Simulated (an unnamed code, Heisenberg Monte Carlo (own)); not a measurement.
**Nickel: checking a spin model with pencil and paper**

The couplings of Nickel come from one DFT run. What ordering temperature do they give in mean field, and can the program's values be reproduced by hand?

Calculated with the unnamed code; PBEsol; plane-wave spin-polarised DFT, collinear, default PAW files, exchange couplings from one run's states.

In doubt: couplings from runs with rigid moments are approximate, which bears on exchange couplings and what follows from them.

## (1) Starting point

Symmetry: Fm-3m, No. 225, cubic system. Conventional cell: a = 3.524 Å, b = 3.524 Å, c = 3.524 Å, α = 90.00°, β = 90.00°, γ = 90.00°. Ni has 12 Ni at 2.49 Å nearest.

## (2) The couplings

input.yaml

```yaml
crystal:
  lattice:
    - [0.0, 1.761935, 1.761935]
    - [1.761935, 0.0, 1.761935]
    - [1.761935, 1.761935, 0.0]
  atoms:
    - { symbol: Ni, position: [0.0, 0.0, 0.0], spin: 0.6 }
magnetization:
  spin_polarized: true
kpoints:
  mp_grid: { grid: [16, 16, 16] }
  band_path:
    path:
      - [0.0, 0.0, 0.0]
      - [0.5, 0.0, 0.5]
      - [0.625, 0.25, 0.625]
      - [0.375, 0.375, 0.75]
      - [0.0, 0.0, 0.0]
      - [0.5, 0.5, 0.5]
      - [0.5, 0.25, 0.75]
    npoints: 11
hamiltonian:
  xc: pbesol
scf:
  occupations: { method: fermi_dirac, width: 0.1 }
  lower_state_search: "off"
output:
  write_bands: true
  eigenstates:
    nscf_kmesh: { grid: [16, 16, 16] }
    top_band: c13
    exchange_couplings: { magnetic: [{ species: Ni }], moments: rigid }
checkpoint:
  read: ground.run
```

Command:

```bash
dft run input.yaml --threads 4 --pin off --max-ram 8192MiB --backend cpu --events-out ev --progress --plain --runs-dir out
```

Numbers of over 12 decimals in the logs are rounded to 6 here.

Output:

```text
[...]
k-point 0 ↑: bands = [... 5 lower, 15.4535, 15.4535, 15.4535, 16.6150, 16.6150, 41.2751, 45.1939, 45.1939, ... 1 higher]
  k-point 1 ↑: bands = [... 5 lower, 15.4136, 15.4878, 15.4878, 16.6005, 16.6005, 40.7544, 43.3765, 44.7829, ... 1 higher]
  k-point 2 ↑: bands = [... 5 lower, 15.3084, 15.5741, 15.5741, 16.5729, 16.5729, 38.3949, 42.3173, 44.0795, ... 1 higher]
  k-point 144 ↓: bands = [... 5 lower, 15.3636, 15.3636, 17.1320, 18.2435, 25.6606, 25.6606, 27.9102, 28.8958, ... 1 higher]
[key lines of the parts left out:]
SCF converged after 2 iterations
Magnetization: 0.6105 μB (9.3053 up, 8.6947 down)
Free energy (F): -5804.981929 eV
Fermi energy:    17.863636 eV
```

Wall time 4 s (4 threads of Arm Neoverse V2, shared host); peak memory 0.3 GiB; 14 s of CPU time.

This run about the ferromagnetic state, at rigid moments, gave the couplings below. The convention is E = −Σ J_ij e_i·e_j over ordered pairs of unit vectors, so every pair counts twice and J > 0 favours parallel moments. The Ni atoms that carry the moments see the same couplings, so one of them stands for all; s is +1 for neighbours whose moment is parallel in this state and −1 for opposed ones.

| distance (Å) | neighbours z | s | J (meV) |
| --- | --- | --- | --- |
| 2.49 | 12 | +1 | 3 |
| 3.52 | 6 | +1 | -0.072 |
| 4.32 | 24 | +1 | 0.376 |
| 4.98 | 12 | +1 | 0.0709 |
| 5.57 | 24 | +1 | 0.0346 |
| 6.10 | 8 | +1 | -0.0253 |
| 6.59 | 48 | +1 | 0.0732 |

Shells beyond 6.59 Å are left out: from this cut on the running sum stays, over the next shells, within 2.5 % of the sum out to 10.0 Å, so closeness to the program's value is partly built in; the exercise shows the formula.

## (3) The molecular field

In mean field each spin sees h = 2 J₀ m along its own direction, with J₀ = Σ z s J (the 2 comes from counting each pair twice). For classical unit spins m = coth x − 1/x with x = h/k_BT, which is x/3 for small x, so order sets in at k_BT = 2 J₀/3.

| distance (Å) | z × s × J | term (meV) | running J₀ (meV) | 2 J₀/3k_B (K) |
| --- | --- | --- | --- | --- |
| 2.49 | 12 × (+1) × (3) | 36 | 36 | 279 |
| 3.52 | 6 × (+1) × (-0.072) | -0.432 | 35.6 | 275 |
| 4.32 | 24 × (+1) × (0.376) | 9.02 | 44.6 | 345 |
| 4.98 | 12 × (+1) × (0.0709) | 0.851 | 45.4 | 352 |
| 5.57 | 24 × (+1) × (0.0346) | 0.830 | 46.3 | 358 |
| 6.10 | 8 × (+1) × (-0.0253) | -0.202 | 46.1 | 356 |
| 6.59 | 48 × (+1) × (0.0732) | 3.51 | 49.6 | 384 |

With k_B = 0.08617 meV/K: T = 2 × 49.58 / (3 × 0.08617) = 384 K. The program, summing all shells, gives 383 K.

## (4) A magnon energy

A small precession e_i ∝ exp(iq·R_i) about the ferromagnet obeys ħω(q) = (2g/μ)[J(0) − J(q)], without damping, with g = 2, μ = 0.6109 the moment in Bohr magnetons that a rotation carries, and J(q) = Σ J cos(q·R). At the point X, q = (0.500, 0.000, 0.500) in fractions of the reciprocal vectors:

| distance (Å) | z | Σ cos(q·R) | (z − Σ cos) × J (meV) |
| --- | --- | --- | --- |
| 2.49 | 12 | -4.00 | 48 |
| 3.52 | 6 | 6.00 | 0 |
| 4.32 | 24 | -8.00 | 12.0 |
| 4.98 | 12 | 12.00 | 0 |
| 5.57 | 24 | -8.00 | 1.11 |
| 6.10 | 8 | 8.00 | 0 |
| 6.59 | 48 | -16.00 | 4.68 |

The sum is 65.8 meV, so ħω = 4 × 65.82 / 0.6109 = 431 meV. The program's branch has 418 meV there.

## (5) Summary of results

```
J₀ from the table                       : 49.6 meV
mean-field temperature by hand          : 384 K
mean-field temperature of the program   : 383 K
magnon at X, by hand and by the program : 431 and 418 meV
```

The table gives J₀ = 49.6 meV and a mean-field temperature of 384 K, 0.19 % from the program's value. Summed by distance, the neighbours at 2.49 Å support the order most, with 36 meV. Fluctuations lower the estimate: 333 K by Tyablikov, 294 K by Monte Carlo (own code), smoothed heat-capacity peak and 327 K by its susceptibility peak, against 383 K in mean field.

What this leaves open: In sibling runs with other settings (the functional; 0 of 2 at rigid moments) the mean-field temperature, where this order stays the lowest by its couplings, runs from 503 to 918 K. This exercise is set only for crystals whose listed pairs give the program's mean-field value within 4 %, so that agreement is no test of the method. Temperatures are for classical spins of fixed length. Couplings at rigid moments can miss size and sign. The cell is a database entry; whether it is the phase that this substance takes at low temperature was not checked, so the results belong to this structure alone. The program's own search for lower states was off in the run that this rests on.

[Logs and program files are shortened in this print: banners, set-up blocks, solver, clock and traceback lines can be left out without a mark of their own.]

[Logs are printed without paths, hosts, clocks, repeated set-up lines and the standing remarks that a program may print on its own settings, such as how far it seeks lower states.]

[Hosts, paths, dates, database ids (printed as entryN), source tags and the programs' standing remarks are cut or masked in the printed files.]

[Where a cell is said to come from a database of computed structures, the database is the Materials Project.]
